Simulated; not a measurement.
# CoCuTe4: anisotropy, cost against accuracy, part 2 of 2

Wanted: the easy axis, the anisotropy energy and the orbital moments of CoCuTe4, with the cost of each level.

PBE with U = 3.5 eV on Co d and U = 6 eV on Cu d (ortho-atomic projectors), PAW set soft_1.

So far. Step 2 (Starting state): The run ends ferromagnetic on the main sites, with smaller opposed moments on others, with a net moment of 0.377 μB a cell. With one Co atom carrying the moment, parallel order of its images is forced by the cell, not found. Step 3 (The same state on a denser mesh): The run ends ferromagnetic on the main sites, with smaller opposed moments on others, with a net moment of 0.545 μB a cell, against 0.377 μB on the first mesh.

## 4. Moments along [001], mesh 5×7×4

Level of this step: DFT on spinors with self-consistent spin-orbit coupling, moments typed along an axis; PBE+U, PAW set soft_1; PAW set soft_1.

Spin–orbit coupling ties the moments to the lattice. One self-consistent run is made for each direction, alike in all else, and the energies are subtracted.

input.yaml

```yaml
crystal:
  lattice:
    - [5.531186, 0.0, 0.0]
    - [0.0, 3.986355, 0.0]
    - [-0.142896, 0.0, 7.468106]
  atoms:
    - { symbol: Co, position: [0.0, 0.5, 0.5], spin: 1.38, spin_axis: [-0.019131, 0.0, 0.999817] }
    - { symbol: Te, position: [0.78514469, 0.5, 0.16999537] }
    - { symbol: Te, position: [0.70268527, 0.0, 0.61605974] }
    - { symbol: Te, position: [0.21485531, 0.5, 0.83000463] }
    - { symbol: Te, position: [0.29731473, 0.0, 0.38394026] }
    - { symbol: Cu, position: [0.0, 0.0, 0.0] }
kpoints:
  mp_grid: { grid: [5, 7, 4] }
hamiltonian:
  xc: pbe
  hubbard:
    projectors: ortho-atomic
    sites:
      - { species: Co, l: d, u_eff: 3.5 }
      - { species: Cu, l: d, u_eff: 6.0 }
  noncollinear_xc: locally_collinear
  pseudopotentials: { kind: paw_fr, paw: { folder: soft_1 } }
scf:
  occupations: { method: fermi_dirac, width: 0.05 }
  max_iter: 120
  convergence: { dr2_threshold: 1.0e-08 }
basis:
  ecutwfc: 420.0
magnetization:
  noncollinear: true
  spin_orbit: true
output:
  hubbard: { sites: [{ species: Co, l: d }, { species: Cu, l: d }] }
```

Launch:

```bash
$ dft run input.yaml --threads 1 --pin off --max-ram 2048MiB --backend cpu --events-out ev --progress --plain --runs-dir out
```

Numbers of over 12 decimals in the logs are rounded to 6 here.

The log of the run:

```text
Engine: dft, aarch64-unknown-linux-gnu
Pseudopotentials: kind: paw_fr
Pseudopotential: Co, paw, valence charge 17, recommended cutoff 420 eV (normal), soft_1/Co.paw
Pseudopotential: Te, paw, valence charge 16, recommended cutoff 420 eV (normal), soft_1/Te.paw
Pseudopotential: Cu, paw, valence charge 19, recommended cutoff 420 eV (normal), soft_1/Cu.paw
Functional definition: PBE
  parameter kappa = 0.804
  parameter beta = 0.066725
  exchange = pbe_x(kappa = kappa, mu = beta*pi^2/3)
  correlation = pbe_c(beta = beta)
Crystal: 6 atoms, lattice volume = 164.666 Å³
Basis set: ecut = 420 eV, 3231 PW (Γ)
Bands: 120, of which v1, the nominal top of the filled ones, is band 100 counted from 1 (99 counted from 0)
Symmetry: 2 space group operations + 2 with time reversal
Magnetic group: BNS 10.46 (UNI 53), of the structure as read, at distance tolerance 5.5e-5 Å
k-points: 44 of 140 (time reversal used)
Projection manifold: j_resolved (fully-relativistic pseudo-atomic orbitals)
Non-local potential: Co, projectors of the file, resolved by j, l = 0: 3, l = 1: 4, l = 2: 6, l = 3: 2
Non-local potential: Te, projectors of the file, resolved by j, l = 0: 2, l = 1: 4, l = 2: 4, l = 3: 2
Non-local potential: Cu, projectors of the file, resolved by j, l = 0: 3, l = 1: 4, l = 2: 6, l = 3: 2
PAW form: soft (Blöchl's): semilocal exchange-correlation on the pseudo side does not see the compensation charge
PAW one-centre angular grid: Co, 590 points (default); XC on its mesh's 2649 points in the sphere
PAW one-centre angular grid: Te, 590 points (default); XC on its mesh's 2795 points in the sphere
PAW one-centre angular grid: Cu, 590 points (default); XC on its mesh's 2665 points in the sphere
Initial density: superposition of atomic densities (chi_scale 0.1, normalization cell)
Starting moments: Σ|m| = 1.38 μB on 1 of 6 sites
Initial wavefunctions: pseudopotential atomic-orbital guess
Functional: x = pbe(κ = 0.804, μ = 0.219515), c = pbe(β = 0.066725)
SCF iter   1: F=—  HF=-39684.253085 eV  |F-HF|=—  |Δ(HF+E_count)|=         —  Δρ=1.72e-1  dr2=5.38e1  dr2_m=1.90e0  ethr=3.10e-3  |M|=3.03e-1 ∫|m|=3.93e-1 μB  |m|>n=0.0e0 m-floor=0.0e0 τ_xc=2.1e-19  β_m=0.30  ⟨swp⟩=9.2  Hψ=27315  notcnv=0  defer=235
preconditioner: auto → Kerker (q_TF=auto, 2.511 Å⁻¹)  [metal: Δε(μ)=0.018 eV  Ē_g=8.278 eV  σ=0.050 eV  W_gap=0.09  n_scr=42 (ndim 8)  ℏωp=19.2 eV  f_vac=0.040  D(μ)=3.62/eV (n_scr^D=20)]
spin=Noncollinear: Kerker preconditioning applied to the charge; magnetization (m_x, m_y, m_z) channels mix plain (no charge-response kernel on spin).
SCF iter   2: F=—  HF=-39682.159742 eV  |F-HF|=—  |Δ(HF+E_count)|=    2.09e0  Δρ=1.49e-1  dr2=2.69e1  dr2_m=6.62e-1  ethr=3.10e-3  |M|=1.39e0 ∫|m|=1.94e0 μB  |m|>n=0.0e0 m-floor=0.0e0 τ_xc=9.2e-20  β_m=1.00  ⟨swp⟩=4.0  Hψ=12083  notcnv=0  defer=436
SCF iter   3: F=—  HF=-39680.591707 eV  |F-HF|=—  |Δ(HF+E_count)|=    1.57e0  Δρ=5.76e-2  dr2=9.09e0  dr2_m=1.20e0  ethr=3.10e-3  |M|=5.42e-1 ∫|m|=1.05e0 μB  |m|>n=0.0e0 m-floor=0.0e0 τ_xc=6.4e-19  β_m=0.30  ⟨swp⟩=3.4  Hψ=11318  notcnv=0  defer=354
SCF iter   4: F=—  HF=-39680.189277 eV  |F-HF|=—  |Δ(HF+E_count)|=   4.02e-1  Δρ=2.58e-2  dr2=7.90e-1  dr2_m=2.52e-1  ethr=3.10e-3  |M|=5.95e-1 ∫|m|=1.36e0 μB  |m|>n=0.0e0 m-floor=0.0e0 τ_xc=4.1e-19  β_m=0.30  ⟨swp⟩=2.4  Hψ=6518  notcnv=0  defer=393
SCF iter   5: F=—  HF=-39680.738975 eV  |F-HF|=—  |Δ(HF+E_count)|=   5.50e-1  Δρ=8.74e-2  dr2=1.39e1  dr2_m=1.65e-1  ethr=7.90e-4  |M|=1.07e0 ∫|m|=1.99e0 μB  |m|>n=0.0e0 m-floor=0.0e0 τ_xc=3.2e-19  β_m=1.00  ⟨swp⟩=4.1  Hψ=10032  notcnv=0  defer=400
SCF iter   6: F=—  HF=-39680.238780 eV  |F-HF|=—  |Δ(HF+E_count)|=   5.00e-1  Δρ=2.28e-2  dr2=4.46e-2  dr2_m=1.97e-1  ethr=7.90e-4  |M|=6.63e-1 ∫|m|=1.72e0 μB  |m|>n=0.0e0 m-floor=0.0e0 τ_xc=4.2e-19  β_m=0.30  ⟨swp⟩=3.0  Hψ=7745  notcnv=0  defer=410
SCF iter   7: F=—  HF=-39680.455865 eV  |F-HF|=—  |Δ(HF+E_count)|=   2.17e-1  Δρ=2.64e-2  dr2=1.33e0  dr2_m=1.78e-1  ethr=4.46e-5  |M|=5.85e-1 ∫|m|=1.63e0 μB  |m|>n=0.0e0 m-floor=0.0e0 τ_xc=5.1e-19  β_m=0.30  ⟨swp⟩=2.5  Hψ=10263  notcnv=0  defer=430
SCF iter   8: F=—  HF=-39680.489669 eV  |F-HF|=—  |Δ(HF+E_count)|=   3.38e-2  Δρ=1.38e-2  dr2=3.23e-1  dr2_m=5.51e-2  ethr=4.46e-5  |M|=5.74e-1 ∫|m|=1.74e0 μB  |m|>n=0.0e0 m-floor=0.0e0 τ_xc=5.5e-19  β_m=1.00  ⟨swp⟩=2.5  Hψ=10292  notcnv=0  defer=456
SCF iter   9: F=—  HF=-39680.566558 eV  |F-HF|=—  |Δ(HF+E_count)|=   7.69e-2  Δρ=9.65e-3  dr2=1.70e-1  dr2_m=3.51e-3  ethr=4.46e-5  |M|=5.44e-1 ∫|m|=1.82e0 μB  |m|>n=0.0e0 m-floor=0.0e0 τ_xc=7.1e-19  β_m=1.00  ⟨swp⟩=2.0  Hψ=10048  notcnv=0  defer=469
[...]
spin-set hold released at iteration 16 (site moments' squared step at or under half its running peak, from the soft ceiling on): the magnetisation degrees of freedom join the quasi-Newton model from the next iteration; the mixer history was flushed
[...]
SCF iter  70: F=—  HF=-39680.853854 eV  |F-HF|=—  |Δ(HF+E_count)|=   1.63e-3  Δρ=5.50e-4  dr2=1.13e-5  dr2_m=1.17e-4  ethr=2.18e-9  |M|=9.56e-1 ∫|m|=3.34e0 μB  |m|>n=0.0e0 m-floor=0.0e0 τ_xc=2.2e-17  β_m=0.45  ⟨swp⟩=6.0  Hψ=20314  notcnv=0  defer=483  recentre
SCF iter  71: F=—  HF=-39680.856987 eV  |F-HF|=—  |Δ(HF+E_count)|=   3.13e-3  Δρ=5.70e-4  dr2=5.96e-6  dr2_m=1.25e-4  ethr=2.18e-9  |M|=9.61e-1 ∫|m|=3.35e0 μB  |m|>n=0.0e0 m-floor=0.0e0 τ_xc=2.2e-17  β_m=0.33  ⟨swp⟩=6.0  Hψ=20401  notcnv=0  defer=483
SCF iter  72: F=—  HF=-39680.855452 eV  |F-HF|=—  |Δ(HF+E_count)|=   1.53e-3  Δρ=3.46e-4  dr2=3.19e-6  dr2_m=4.62e-5  ethr=2.18e-9  |M|=9.61e-1 ∫|m|=3.35e0 μB  |m|>n=0.0e0 m-floor=0.0e0 τ_xc=2.2e-17  β_m=0.25  ⟨swp⟩=6.5  Hψ=22018  notcnv=0  defer=483
SCF iter  73: F=—  HF=-39680.857571 eV  |F-HF|=—  |Δ(HF+E_count)|=   2.12e-3  Δρ=2.71e-4  dr2=2.25e-6  dr2_m=2.81e-5  ethr=2.18e-9  |M|=9.66e-1 ∫|m|=3.36e0 μB  |m|>n=0.0e0 m-floor=0.0e0 τ_xc=2.2e-17  β_m=0.57  ⟨swp⟩=4.3  Hψ=15763  notcnv=0  defer=483
SCF iter  74: F=—  HF=-39680.864408 eV  |F-HF|=—  |Δ(HF+E_count)|=   6.84e-3  Δρ=4.35e-4  dr2=6.02e-6  dr2_m=7.26e-5  ethr=2.18e-9  |M|=9.70e-1 ∫|m|=3.36e0 μB  |m|>n=0.0e0 m-floor=0.0e0 τ_xc=2.2e-17  β_m=0.44  ⟨swp⟩=6.0  Hψ=20658  notcnv=0  defer=483
Error: SIGTERM received: cancelled by the caller after 74 completed SCF iterations
```

Run time: 51 min. Hardware: 1 thread of Arm Neoverse V1, shared host; peak memory 1.8 GiB.

The run was cut off at the time left to it in the session, and no result is taken from it.

## 5. Moments along [100], mesh 5×7×4

Changes to input.yaml since step 4:

```diff
@@ -6,3 +6,3 @@
   atoms:
-    - { symbol: Co, position: [0.0, 0.5, 0.5], spin: 1.38, spin_axis: [-0.019131, 0.0, 0.999817] }
+    - { symbol: Co, position: [0.0, 0.5, 0.5], spin: 1.38, spin_axis: [1.0, 0.0, 0.0] }
     - { symbol: Te, position: [0.78514469, 0.5, 0.16999537] }
```

The log of the run:

```text
Engine: dft, aarch64-unknown-linux-gnu
Pseudopotentials: kind: paw_fr
Pseudopotential: Co, paw, valence charge 17, recommended cutoff 420 eV (normal), soft_1/Co.paw
Pseudopotential: Te, paw, valence charge 16, recommended cutoff 420 eV (normal), soft_1/Te.paw
Pseudopotential: Cu, paw, valence charge 19, recommended cutoff 420 eV (normal), soft_1/Cu.paw
Functional definition: PBE
  parameter kappa = 0.804
  parameter beta = 0.066725
  exchange = pbe_x(kappa = kappa, mu = beta*pi^2/3)
  correlation = pbe_c(beta = beta)
[...]
SCF iter  72: F=—  HF=-39680.873502 eV  |F-HF|=—  |Δ(HF+E_count)|=   1.00e-3  Δρ=5.24e-4  dr2=3.15e-5  dr2_m=1.69e-4  ethr=3.80e-9  |M|=1.11e0 ∫|m|=3.49e0 μB  |m|>n=0.0e0 m-floor=0.0e0 τ_xc=1.1e-16  β_m=0.58  ⟨swp⟩=6.5  Hψ=21564  notcnv=0  defer=492
SCF iter  73: F=—  HF=-39680.871015 eV  |F-HF|=—  |Δ(HF+E_count)|=   2.49e-3  Δρ=5.15e-4  dr2=1.87e-5  dr2_m=1.58e-4  ethr=3.80e-9  |M|=1.11e0 ∫|m|=3.48e0 μB  |m|>n=0.0e0 m-floor=0.0e0 τ_xc=1.2e-16  β_m=0.49  ⟨swp⟩=6.0  Hψ=20085  notcnv=0  defer=492
```

Elapsed: 51 min, on 1 thread; peak memory 1.8 GiB.

The run was cut off at the time left to it in the session, and no result is taken from it.

## 6. Moments along [010], mesh 5×7×4

Changes to input.yaml since step 5:

```diff
@@ -6,3 +6,3 @@
   atoms:
-    - { symbol: Co, position: [0.0, 0.5, 0.5], spin: 1.38, spin_axis: [1.0, 0.0, 0.0] }
+    - { symbol: Co, position: [0.0, 0.5, 0.5], spin: 1.38, spin_axis: [0.0, 1.0, 0.0] }
     - { symbol: Te, position: [0.78514469, 0.5, 0.16999537] }
```

The log of the run:

```text
Engine: dft, aarch64-unknown-linux-gnu
Pseudopotentials: kind: paw_fr
Pseudopotential: Co, paw, valence charge 17, recommended cutoff 420 eV (normal), soft_1/Co.paw
Pseudopotential: Te, paw, valence charge 16, recommended cutoff 420 eV (normal), soft_1/Te.paw
Pseudopotential: Cu, paw, valence charge 19, recommended cutoff 420 eV (normal), soft_1/Cu.paw
Functional definition: PBE
  parameter kappa = 0.804
  parameter beta = 0.066725
  exchange = pbe_x(kappa = kappa, mu = beta*pi^2/3)
  correlation = pbe_c(beta = beta)
[...]
SCF iter  69: F=—  HF=-39680.705686 eV  |F-HF|=—  |Δ(HF+E_count)|=   2.65e-4  Δρ=7.11e-5  dr2=2.11e-7  dr2_m=4.02e-6  ethr=3.78e-11  |M|=5.92e-1 ∫|m|=2.31e0 μB  |m|>n=0.0e0 m-floor=0.0e0 τ_xc=1.6e-18  β_m=0.05  ⟨swp⟩=7.2  Hψ=22597  notcnv=0  defer=461  recentre
SCF iter  70: F=—  HF=-39680.705478 eV  |F-HF|=—  |Δ(HF+E_count)|=   2.08e-4  Δρ=2.94e-5  dr2=5.82e-8  dr2_m=7.16e-7  ethr=3.78e-11  |M|=5.93e-1 ∫|m|=2.30e0 μB  |m|>n=0.0e0 m-floor=0.0e0 τ_xc=1.5e-18  β_m=0.31  ⟨swp⟩=7.2  Hψ=22163  notcnv=0  defer=461
```

Wall time 51 min (1 thread); peak memory 1.8 GiB.

The run was cut off at the time left to it in the session, and no result is taken from it.

## 7. Moments along [001], mesh 7×10×5

The anisotropy is a small difference of large sums over k, so the mesh is changed to 7×10×5.

Changes to input.yaml since step 6:

```diff
@@ -6,3 +6,3 @@
   atoms:
-    - { symbol: Co, position: [0.0, 0.5, 0.5], spin: 1.38, spin_axis: [0.0, 1.0, 0.0] }
+    - { symbol: Co, position: [0.0, 0.5, 0.5], spin: 1.38, spin_axis: [-0.019131, 0.0, 0.999817] }
     - { symbol: Te, position: [0.78514469, 0.5, 0.16999537] }
@@ -13,3 +13,3 @@
 kpoints:
-  mp_grid: { grid: [5, 7, 4] }
+  mp_grid: { grid: [7, 10, 5] }
 hamiltonian:
```

Launch:

```bash
$ dft run input.yaml --threads 2 --pin off --max-ram 4096MiB --backend cpu --events-out ev --progress --plain --runs-dir out
```

The log of the run:

```text
Engine: dft, aarch64-unknown-linux-gnu
Pseudopotentials: kind: paw_fr
Pseudopotential: Co, paw, valence charge 17, recommended cutoff 420 eV (normal), soft_1/Co.paw
Pseudopotential: Te, paw, valence charge 16, recommended cutoff 420 eV (normal), soft_1/Te.paw
Pseudopotential: Cu, paw, valence charge 19, recommended cutoff 420 eV (normal), soft_1/Cu.paw
Functional definition: PBE
  parameter kappa = 0.804
  parameter beta = 0.066725
  exchange = pbe_x(kappa = kappa, mu = beta*pi^2/3)
  correlation = pbe_c(beta = beta)
[...]
SCF iter  29: F=—  HF=-39680.844419 eV  |F-HF|=—  |Δ(HF+E_count)|=   3.45e-2  Δρ=1.40e-3  dr2=4.33e-4  dr2_m=8.11e-4  ethr=1.02e-7  |M|=8.18e-1 ∫|m|=3.02e0 μB  |m|>n=0.0e0 m-floor=0.0e0 τ_xc=3.6e-17  β_m=0.91  ⟨swp⟩=5.9  Hψ=43661  notcnv=0  defer=1180
SCF iter  30: F=—  HF=-39680.823525 eV  |F-HF|=—  |Δ(HF+E_count)|=   2.09e-2  Δρ=1.83e-3  dr2=3.82e-4  dr2_m=1.37e-3  ethr=1.02e-7  |M|=8.25e-1 ∫|m|=3.06e0 μB  |m|>n=0.0e0 m-floor=0.0e0 τ_xc=4.2e-17  β_m=0.47  ⟨swp⟩=4.1  Hψ=37570  notcnv=0  defer=1188
```

Run time: 20 min. Hardware: 2 threads; peak memory 3.7 GiB.

The run was cut off at the time left to it in the session, and no result is taken from it.

## 8. Moments along [100], mesh 7×10×5

Changes to input.yaml since step 7:

```diff
@@ -6,3 +6,3 @@
   atoms:
-    - { symbol: Co, position: [0.0, 0.5, 0.5], spin: 1.38, spin_axis: [-0.019131, 0.0, 0.999817] }
+    - { symbol: Co, position: [0.0, 0.5, 0.5], spin: 1.38, spin_axis: [1.0, 0.0, 0.0] }
     - { symbol: Te, position: [0.78514469, 0.5, 0.16999537] }
```

The log of the run:

```text
Engine: dft, aarch64-unknown-linux-gnu
Pseudopotentials: kind: paw_fr
Pseudopotential: Co, paw, valence charge 17, recommended cutoff 420 eV (normal), soft_1/Co.paw
Pseudopotential: Te, paw, valence charge 16, recommended cutoff 420 eV (normal), soft_1/Te.paw
Pseudopotential: Cu, paw, valence charge 19, recommended cutoff 420 eV (normal), soft_1/Cu.paw
Functional definition: PBE
  parameter kappa = 0.804
  parameter beta = 0.066725
  exchange = pbe_x(kappa = kappa, mu = beta*pi^2/3)
  correlation = pbe_c(beta = beta)
[...]
SCF iter  29: F=—  HF=-39680.840171 eV  |F-HF|=—  |Δ(HF+E_count)|=   2.67e-2  Δρ=1.02e-3  dr2=4.40e-4  dr2_m=7.14e-4  ethr=3.75e-7  |M|=8.50e-1 ∫|m|=3.02e0 μB  |m|>n=0.0e0 m-floor=0.0e0 τ_xc=7.4e-17  β_m=0.95  ⟨swp⟩=5.0  Hψ=41609  notcnv=0  defer=1178
SCF iter  30: F=—  HF=-39680.841499 eV  |F-HF|=—  |Δ(HF+E_count)|=   1.33e-3  Δρ=8.41e-4  dr2=2.08e-4  dr2_m=4.57e-4  ethr=3.75e-7  |M|=8.76e-1 ∫|m|=3.07e0 μB  |m|>n=0.0e0 m-floor=0.0e0 τ_xc=8.3e-17  β_m=0.97  ⟨swp⟩=4.0  Hψ=32967  notcnv=0  defer=1180
```

Elapsed: 20 min, on 2 threads; peak memory 3.7 GiB.

The run was cut off at the time left to it in the session, and no result is taken from it.

## 9. Side runs that gave no result

| changed | outcome |
| --- | --- |
| none (memory cap of the command) | refused or stopped by the program |

[Logs and program files are shortened in this print: banners, set-up blocks, solver, clock and traceback lines can be left out without a mark of their own.]

[Logs are printed without paths, hosts, clocks, repeated set-up lines and the standing remarks that a program may print on its own settings, such as how far it seeks lower states.]

[Hosts, paths, dates, database ids (printed as entryN), source tags and the programs' standing remarks are cut or masked in the printed files.]
